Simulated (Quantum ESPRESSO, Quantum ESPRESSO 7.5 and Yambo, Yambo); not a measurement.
## SnTe (puckered monolayer (GeS type)): G0W0 with Yambo, start to end

Wanted: ground state, empty states, screening and self-energy for SnTe (puckered monolayer (GeS type)).

Main program and level: Quantum ESPRESSO 7.5 and Yambo 5.3.0; PBE and many-body steps on it, plane waves.

**Experimental background.**

- Gap 1.67 eV: quasiparticle gap from dI/dV band edges; scanning tunneling spectroscopy; 1.8 K; monolayer (MBE-grown SnTe perimeter of SnTe/PbTe lateral heterostructure) on graphene on 6H-SiC(0001) (“Vortex‐Oriented Ferroelectric Domains in SnTe/PbTe Monolayer Lateral Heterostructures”, 2021, pmc:11469125).

**1. The structure**

The cell holds 4 atoms: 2 Sn and 2 Te. Its edges and angles: a = 4.597 Å, b = 4.541 Å, c = 15.000 Å, α = 90.0°, β = 90.0°, γ = 90.0°. Vacuum lies along c.

The structure was relaxed with PBE. The runs that relaxed it are not among those shown. Spin-orbit coupling is left out unless a step names it.

**2. Ground state**

This step: Quantum ESPRESSO 7.5; DFT, PBE, plane waves, norm-conserving pseudopotentials.

The ground-state density comes first.

Contents of pw.in:

```
&control
  calculation = 'scf'
  prefix = 'x'
  outdir = 'o'
  pseudo_dir = 'pseudo'
/
&system
  ibrav = 0
  nat = 4
  ntyp = 2
  ecutwfc = 88.0
  nbnd = 52
  force_symmorphic = .true.
/
&electrons
  conv_thr = 1e-10
  electron_maxstep = 80
  mixing_beta = 0.5
/
ATOMIC_SPECIES
  Sn 118.71 Sn.upf
  Te 127.6 Te.upf
CELL_PARAMETERS angstrom
  4.5966111430 0.0000000000 0.0000000000
  0.0000000000 4.5413100740 0.0000000000
  0.0000000000 0.0000000000 15.0000000000
ATOMIC_POSITIONS crystal
  Sn 0.0653112354 0.0000000000 0.5889524436
  Te 0.5346887647 0.5000000000 0.6065371855
  Sn 0.5653112354 0.5000000000 0.4110513227
  Te 0.0346887646 0.0000000000 0.3934665808
K_POINTS automatic
  8 8 1 0 0 0
```

Command:

```sh
$ OMP_NUM_THREADS=1 mpirun -n 4 pw.x -nk 4 -in pw.in > pw.out
```

The log of the run:

```text
Program PWSCF v.7.5 starts

     This program is part of the open-source Quantum ESPRESSO suite
     for quantum simulation of materials; please cite
         "P. Giannozzi et al., J. Phys.:Condens. Matter 21 395502 (2009);
         "P. Giannozzi et al., J. Phys.:Condens. Matter 29 465901 (2017);
         "P. Giannozzi et al., J. Chem. Phys. 152 154105 (2020);
     in publications or presentations arising from this work. More details at
     Message from routine setup:
     using ibrav=0 with symmetry is DISCOURAGED, use correct ibrav instead

     G-vector sticks info

     bravais-lattice index     =            0
     lattice parameter (alat)  =       8.6863  a.u.
     unit-cell volume          =    2113.0354 (a.u.)^3
     number of atoms/cell      =            4
     number of atomic types    =            2
     number of electrons       =        92.00
     number of Kohn-Sham states=           52
     kinetic-energy cutoff     =      88.0000  Ry
     charge density cutoff     =     352.0000  Ry
     scf convergence threshold =      1.0E-10
     mixing beta               =       0.5000
     number of iterations used =            8  plain     mixing
     Exchange-correlation= PBE
                           (   1   4   3   4   0   0   0)

     celldm(1)=   8.686336  celldm(2)=   0.000000  celldm(3)=   0.000000
     celldm(4)=   0.000000  celldm(5)=   0.000000  celldm(6)=   0.000000

     crystal axes: (cart. coord. in units of alat)
               a(1) = (   1.000000   0.000000   0.000000 )
               a(2) = (   0.000000   0.987969   0.000000 )
               a(3) = (   0.000000   0.000000   3.263274 )

     reciprocal axes: (cart. coord. in units 2 pi/alat)
               b(1) = (  1.000000  0.000000  0.000000 )
               b(2) = (  0.000000  1.012177  0.000000 )
               b(3) = (  0.000000  0.000000  0.306441 )
     Pseudo is Norm-conserving + core correction, Zval = 22.0
     Generated using ONCVPSP code by D. R. Hamann
     Using radial grid of 1628 points,  6 beta functions with:
     Pseudo is Norm-conserving + core correction, Zval = 24.0
     Generated using ONCVPSP code by D. R. Hamann
     Using radial grid of 1294 points,  8 beta functions with:
     Sn               22.00   118.71000     Sn( 1.00)
     Te               24.00   127.60000     Te( 1.00)

      2 Sym. Ops. (no inversion) found

   Cartesian axes

     site n.     atom                  positions (alat units)
         1        Sn     tau(   1) = (   0.0653112   0.0000000   1.9219130  )
         2        Te     tau(   2) = (   0.5346888   0.4939846   1.9792968  )
         3        Sn     tau(   3) = (   0.5653112   0.4939846   1.3413729  )
         4        Te     tau(   4) = (   0.0346888   0.0000000   1.2839891  )

     number of k points=    25
                       cart. coord. in units 2pi/alat
        k(    1) = (   0.0000000   0.0000000   0.0000000), wk =   0.0312500
        k(    2) = (   0.0000000   0.1265222   0.0000000), wk =   0.0625000
        k(    3) = (   0.0000000   0.2530443   0.0000000), wk =   0.0625000
        k(    4) = (   0.0000000   0.3795665   0.0000000), wk =   0.0625000
        k(    5) = (   0.0000000  -0.5060887   0.0000000), wk =   0.0312500
        k(    6) = (   0.1250000   0.0000000   0.0000000), wk =   0.0625000
        k(    7) = (   0.1250000   0.1265222   0.0000000), wk =   0.1250000
        k(    8) = (   0.1250000   0.2530443   0.0000000), wk =   0.1250000
        k(    9) = (   0.1250000   0.3795665   0.0000000), wk =   0.1250000
        k(   10) = (   0.1250000  -0.5060887   0.0000000), wk =   0.0625000
     [... 13 further rows ...]
        k(   24) = (  -0.5000000   0.3795665   0.0000000), wk =   0.0625000
        k(   25) = (  -0.5000000  -0.5060887   0.0000000), wk =   0.0312500

     Dense  grid:   235645 G-vectors     FFT dimensions: (  54,  54, 180)

     Initial potential from superposition of free atoms

     starting charge      91.9965, renormalised to      92.0000
     Starting wfcs are   52 randomized atomic wfcs

     per-process dynamical memory:   334.5 Mb

     Self-consistent Calculation

     iteration #  1     ecut=    88.00 Ry     beta= 0.50

     Threshold (ethr) on eigenvalues was too large:
     Diagonalizing with lowered threshold

     total energy              =   -2008.32463646 Ry
     estimated scf accuracy    <       0.05714119 Ry

     iteration #  2     ecut=    88.00 Ry     beta= 0.50

     total energy              =   -2008.33576563 Ry
     estimated scf accuracy    <       0.00784938 Ry

     iteration #  3     ecut=    88.00 Ry     beta= 0.50

     total energy              =   -2008.33705811 Ry
     estimated scf accuracy    <       0.00120850 Ry

     iteration #  4     ecut=    88.00 Ry     beta= 0.50

     total energy              =   -2008.33715043 Ry
     estimated scf accuracy    <       0.00016103 Ry

     iteration #  5     ecut=    88.00 Ry     beta= 0.50

     total energy              =   -2008.33718201 Ry
     estimated scf accuracy    <       0.00002194 Ry

     iteration #  6     ecut=    88.00 Ry     beta= 0.50

     total energy              =   -2008.33718523 Ry
     estimated scf accuracy    <       0.00000174 Ry

     iteration #  7     ecut=    88.00 Ry     beta= 0.50

     total energy              =   -2008.33718560 Ry
     estimated scf accuracy    <       0.00000014 Ry

     iteration #  8     ecut=    88.00 Ry     beta= 0.50

     total energy              =   -2008.33718560 Ry
     estimated scf accuracy    <       0.00000035 Ry

     iteration #  9     ecut=    88.00 Ry     beta= 0.50

     total energy              =   -2008.33718564 Ry
     estimated scf accuracy    <       0.00000001 Ry

     iteration # 10     ecut=    88.00 Ry     beta= 0.50

     total energy              =   -2008.33718564 Ry
     estimated scf accuracy    <          5.3E-10 Ry

     iteration # 11     ecut=    88.00 Ry     beta= 0.50

     End of self-consistent calculation

          k = 0.0000 0.0000 0.0000 ( 29457 PWs)   bands (ev):

  -157.3615-157.3615-127.6984-127.6984-107.3870-107.3870-107.3842-107.3842
  -107.3787-107.3787 -83.4764 -83.4764 -83.4754 -83.4754 -83.4611 -83.4611
   -34.6452 -34.6450 -34.6436 -34.6435 -34.6408 -34.6407 -34.6360 -34.6358
   -34.6348 -34.6344 -19.6496 -19.6381 -19.6380 -19.6347 -19.6328 -19.6310
   -19.6264 -19.6260 -19.6178 -19.6163  -9.9842  -8.9465  -4.2600  -3.5444
    -1.2207  -1.0347  -0.9790   0.0830   0.1155   0.8490   3.3347   4.7624
     5.3963   5.4095   5.5391   6.0662

          k = 0.0000 0.1265 0.0000 ( 29411 PWs)   bands (ev):

  -157.3615-157.3615-127.6984-127.6984-107.3870-107.3870-107.3842-107.3842
  -107.3787-107.3787 -83.4764 -83.4764 -83.4754 -83.4754 -83.4611 -83.4611
   -34.6450 -34.6448 -34.6435 -34.6434 -34.6407 -34.6405 -34.6360 -34.6358
   -34.6345 -34.6343 -19.6485 -19.6386 -19.6374 -19.6340 -19.6337 -19.6314
   -19.6269 -19.6248 -19.6185 -19.6163  -9.9078  -8.9140  -4.5186  -3.7556
    -1.3297  -0.9339  -0.7544   0.1496   0.4987   0.8149   3.2835   4.8339
     4.9775   5.0224   5.4976   5.8197

          k = 0.0000 0.2530 0.0000 ( 29432 PWs)   bands (ev):

  -157.3615-157.3615-127.6984-127.6984-107.3870-107.3870-107.3842-107.3842
  -107.3787-107.3787 -83.4764 -83.4764 -83.4754 -83.4754 -83.4611 -83.4611
   -34.6448 -34.6447 -34.6436 -34.6435 -34.6407 -34.6406 -34.6361 -34.6359
   -34.6344 -34.6342 -19.6457 -19.6403 -19.6366 -19.6352 -19.6333 -19.6319
   -19.6266 -19.6230 -19.6202 -19.6166  -9.6906  -8.8520  -5.0317  -4.3032
    -1.2978  -0.6080  -0.3066   0.3922   0.6943   1.1758   3.2454   3.7668
     3.8895   4.6997   4.9366   5.3019

          k = 0.0000 0.3796 0.0000 ( 29450 PWs)   bands (ev):

     [... further k-points ...]

     highest occupied, lowest unoccupied level (ev):     1.9090    2.7940

!    total energy              =   -2008.33718564 Ry
     estimated scf accuracy    <          9.4E-11 Ry

     The total energy is the sum of the following terms:
     one-electron contribution =   -4240.23346909 Ry
     hartree contribution      =    2060.16328968 Ry
     xc contribution           =    -252.50937370 Ry
     ewald contribution        =     424.24236747 Ry

     convergence has been achieved in  11 iterations

     XML data file, charge density, pseudopotentials, collected wavefunctions

=------------------------------------------------------------------------------=
   JOB DONE.
=------------------------------------------------------------------------------=
```

Wall time 3.3 min (4 MPI ranks of Arm Neoverse V2, shared host); peak memory 1.9 GiB.

Numbers from this step:

| Item | Value |
| --- | --- |
| total energy | -27324.8194 eV |
| gap | 0.8850 eV |
| k of the valence top | 0.375, 0, 0 |
| k of the conduction bottom | 0, 0.375, 0 |
| least direct gap | 0.9122 eV |

The gap is indirect, with the least direct gap 0.03 eV higher.

**3. Bands along the symmetry lines**

Levels along a band path, at the cheap level, show where the edges lie and whether the meshes to come will hold them.

Contents of pw.in:

```
&control
  calculation = 'bands'
  prefix = 'x'
  outdir = 'o'
  pseudo_dir = 'pseudo'
/
&system
  ibrav = 0
  nat = 4
  ntyp = 2
  ecutwfc = 88.0
  nbnd = 52
  force_symmorphic = .true.
/
&electrons
  conv_thr = 1e-9
  electron_maxstep = 80
  diago_full_acc = .true.
  diago_thr_init = 5e-6
/
ATOMIC_SPECIES
  Sn 118.71 Sn.upf
  Te 127.6 Te.upf
CELL_PARAMETERS angstrom
  4.5966111430 0.0000000000 0.0000000000
  0.0000000000 4.5413100740 0.0000000000
  0.0000000000 0.0000000000 15.0000000000
ATOMIC_POSITIONS crystal
  Sn 0.0653112354 0.0000000000 0.5889524436
  Te 0.5346887647 0.5000000000 0.6065371855
  Sn 0.5653112354 0.5000000000 0.4110513227
  Te 0.0346887646 0.0000000000 0.3934665808
K_POINTS crystal
  33
  0.00000000 0.00000000 0.00000000 1
  0.06250000 0.00000000 0.00000000 1
  0.12500000 0.00000000 0.00000000 1
  0.18750000 0.00000000 0.00000000 1
  0.25000000 0.00000000 0.00000000 1
  0.31250000 0.00000000 0.00000000 1
  0.37500000 0.00000000 0.00000000 1
  0.43750000 0.00000000 0.00000000 1
  0.50000000 0.00000000 0.00000000 1
  0.50000000 0.06250000 0.00000000 1
  0.50000000 0.12500000 0.00000000 1
  0.50000000 0.18750000 0.00000000 1
  0.50000000 0.25000000 0.00000000 1
  0.50000000 0.31250000 0.00000000 1
  0.50000000 0.37500000 0.00000000 1
  0.50000000 0.43750000 0.00000000 1
  0.50000000 0.50000000 0.00000000 1
  0.43750000 0.50000000 0.00000000 1
  0.37500000 0.50000000 0.00000000 1
  0.31250000 0.50000000 0.00000000 1
  0.25000000 0.50000000 0.00000000 1
  0.18750000 0.50000000 0.00000000 1
  0.12500000 0.50000000 0.00000000 1
  0.06250000 0.50000000 0.00000000 1
  0.00000000 0.50000000 0.00000000 1
  0.00000000 0.43750000 0.00000000 1
  0.00000000 0.37500000 0.00000000 1
  0.00000000 0.31250000 0.00000000 1
  0.00000000 0.25000000 0.00000000 1
  0.00000000 0.18750000 0.00000000 1
  0.00000000 0.12500000 0.00000000 1
  0.00000000 0.06250000 0.00000000 1
  0.00000000 0.00000000 0.00000000 1
```

The log of the run:

```text
[banner, memory and clock lines left out]
Program PWSCF v.7.5 starts

     Atomic positions and unit cell read from directory:
     o/x.save/

     Message from routine setup:
     using ibrav=0 with symmetry is DISCOURAGED, use correct ibrav instead

     G-vector sticks info

     bravais-lattice index     =            0
     lattice parameter (alat)  =       8.6863  a.u.
     unit-cell volume          =    2113.0354 (a.u.)^3
     number of atoms/cell      =            4
     number of atomic types    =            2
     number of electrons       =        92.00
     number of Kohn-Sham states=           52
     kinetic-energy cutoff     =      88.0000  Ry
     charge density cutoff     =     352.0000  Ry
     Exchange-correlation= PBE
                           (   1   4   3   4   0   0   0)

     celldm(1)=   8.686336  celldm(2)=   0.000000  celldm(3)=   0.000000
     celldm(4)=   0.000000  celldm(5)=   0.000000  celldm(6)=   0.000000

     crystal axes: (cart. coord. in units of alat)
               a(1) = (   1.000000   0.000000   0.000000 )
               a(2) = (   0.000000   0.987969   0.000000 )
               a(3) = (   0.000000   0.000000   3.263274 )

     reciprocal axes: (cart. coord. in units 2 pi/alat)
               b(1) = (  1.000000  0.000000  0.000000 )
               b(2) = (  0.000000  1.012177  0.000000 )
               b(3) = (  0.000000  0.000000  0.306441 )
     Pseudo is Norm-conserving + core correction, Zval = 22.0
     Generated using ONCVPSP code by D. R. Hamann
     Using radial grid of 1628 points,  6 beta functions with:
     Pseudo is Norm-conserving + core correction, Zval = 24.0
     Generated using ONCVPSP code by D. R. Hamann
     Using radial grid of 1294 points,  8 beta functions with:
     Sn               22.00   118.71000     Sn( 1.00)
     Te               24.00   127.60000     Te( 1.00)

      2 Sym. Ops. (no inversion) found

   Cartesian axes

     site n.     atom                  positions (alat units)
         1        Sn     tau(   1) = (   0.0653112   0.0000000   1.9219130  )
         2        Te     tau(   2) = (   0.5346888   0.4939846   1.9792968  )
         3        Sn     tau(   3) = (   0.5653112   0.4939846   1.3413729  )
         4        Te     tau(   4) = (   0.0346888   0.0000000   1.2839891  )

     number of k points=    33
                       cart. coord. in units 2pi/alat
        k(    1) = (   0.0000000   0.0000000   0.0000000), wk =   0.0606061
        k(    2) = (   0.0625000   0.0000000   0.0000000), wk =   0.0606061
        k(    3) = (   0.1250000   0.0000000   0.0000000), wk =   0.0606061
[...]
[... 21 further rows ...]
        k(   32) = (   0.0000000   0.0632611   0.0000000), wk =   0.0606061
        k(   33) = (   0.0000000   0.0000000   0.0000000), wk =   0.0606061

     Dense  grid:   235645 G-vectors     FFT dimensions: (  54,  54, 180)

     The potential is recalculated from file :
     o/x.save/charge-density

     Starting wfcs are   52 randomized atomic wfcs

     Band Structure Calculation

     End of band structure calculation

          k = 0.0000 0.0000 0.0000 ( 29457 PWs)   bands (ev):

  -157.3616-157.3615-127.6984-127.6984-107.3871-107.3870-107.3843-107.3843
  -107.3788-107.3787 -83.4765 -83.4764 -83.4754 -83.4754 -83.4611 -83.4611
   -34.6452 -34.6451 -34.6436 -34.6435 -34.6408 -34.6407 -34.6361 -34.6358
   -34.6348 -34.6344 -19.6496 -19.6381 -19.6380 -19.6347 -19.6329 -19.6311
   -19.6264 -19.6260 -19.6178 -19.6164  -9.9842  -8.9466  -4.2600  -3.5444
[...]
5.3963   5.4095   5.5391   6.0661

          k = 0.0625 0.0000 0.0000 ( 29406 PWs)   bands (ev):

  -157.3616-157.3615-127.6984-127.6984-107.3871-107.3870-107.3843-107.3843
  -107.3788-107.3787 -83.4765 -83.4764 -83.4754 -83.4754 -83.4611 -83.4611
[...]
5.2553   5.3680   5.4282   6.0208

          k = 0.1250 0.0000 0.0000 ( 29424 PWs)   bands (ev):

  -157.3616-157.3615-127.6984-127.6984-107.3871-107.3870-107.3843-107.3843
  -107.3788-107.3787 -83.4765 -83.4764 -83.4754 -83.4754 -83.4611 -83.4611
[...]
4.9483   4.9912   5.4933   5.7461

[...]
k = 0.0000 0.0633 0.0000 ( 29411 PWs)   bands (ev):

  -157.3616-157.3615-127.6984-127.6984-107.3871-107.3870-107.3843-107.3843
  -107.3788-107.3787 -83.4765 -83.4764 -83.4754 -83.4754 -83.4611 -83.4611
[...]
5.2408   5.3846   5.4308   6.0248

          k = 0.0000 0.0000 0.0000 ( 29457 PWs)   bands (ev):

  -157.3616-157.3615-127.6984-127.6984-107.3871-107.3870-107.3843-107.3843
  -107.3788-107.3787 -83.4765 -83.4764 -83.4754 -83.4754 -83.4611 -83.4611
[...]
-19.6264 -19.6260 -19.6178 -19.6164  -9.9842  -8.9466  -4.2600  -3.5444
    -1.2207  -1.0347  -0.9791   0.0829   0.1154   0.8490   3.3347   4.7624
     5.3963   5.4095   5.5391   6.0662

     XML data file, pseudopotentials, collected wavefunctions
```

It took 49 s on 4 MPI ranks; peak memory 1.2 GiB.

Numbers from this step:

| Property | Result |
| --- | --- |
| gap | 0.7963 eV |
| k of the valence top | 0.375, 0, 0 |
| k of the conduction bottom | 0, 0.4375, 0 |
| least direct gap | 0.8383 eV |

The gap is 0.796 eV, −0.089 eV from the run before at this level.

The electronic bands at the labelled points (eV, zero at the top of the highest filled band):

| point | band 43 | band 44 | band 45 | band 46 | band 47 | band 48 | band 49 | band 50 |
| --- | --- | --- | --- | --- | --- | --- | --- | --- |
| Γ | -2.89 | -1.83 | -1.79 | -1.06 | 1.43 | 2.85 | 3.49 | 3.50 |
| halfway | -2.19 | -1.47 | -1.24 | -0.70 | 1.34 | 1.90 | 2.00 | 2.87 |
| X | -1.45 | -1.45 | -0.36 | -0.36 | 1.15 | 1.15 | 1.20 | 1.20 |
| halfway | -2.50 | -2.50 | -1.66 | -1.66 | 2.29 | 2.29 | 2.91 | 2.91 |
| S | -3.33 | -3.33 | -1.87 | -1.87 | 2.65 | 2.65 | 3.50 | 3.50 |
| halfway | -2.52 | -2.52 | -1.68 | -1.68 | 2.29 | 2.29 | 2.85 | 2.85 |
| Y | -1.49 | -1.49 | -0.44 | -0.44 | 1.09 | 1.09 | 1.15 | 1.15 |
| halfway | -2.22 | -1.52 | -1.21 | -0.73 | 1.34 | 1.86 | 1.98 | 2.79 |
| Γ | -2.89 | -1.83 | -1.79 | -1.06 | 1.43 | 2.85 | 3.49 | 3.50 |

(Part 1 of 3 ends here.)

[Paths, hosts, dates, memory and timing lines, banners, echoed tables and standing remarks are left out of the program output.]

[Logs are printed without paths, hosts, clocks, repeated set-up lines and the standing remarks that a program may print on its own settings, such as how far it seeks lower states.]

[Runs of the session that timed out or met a known fault of the program may be left out.]

[Hosts, paths, dates, database ids (printed as entryN), source tags and the programs' standing remarks are cut or masked in the printed files.]
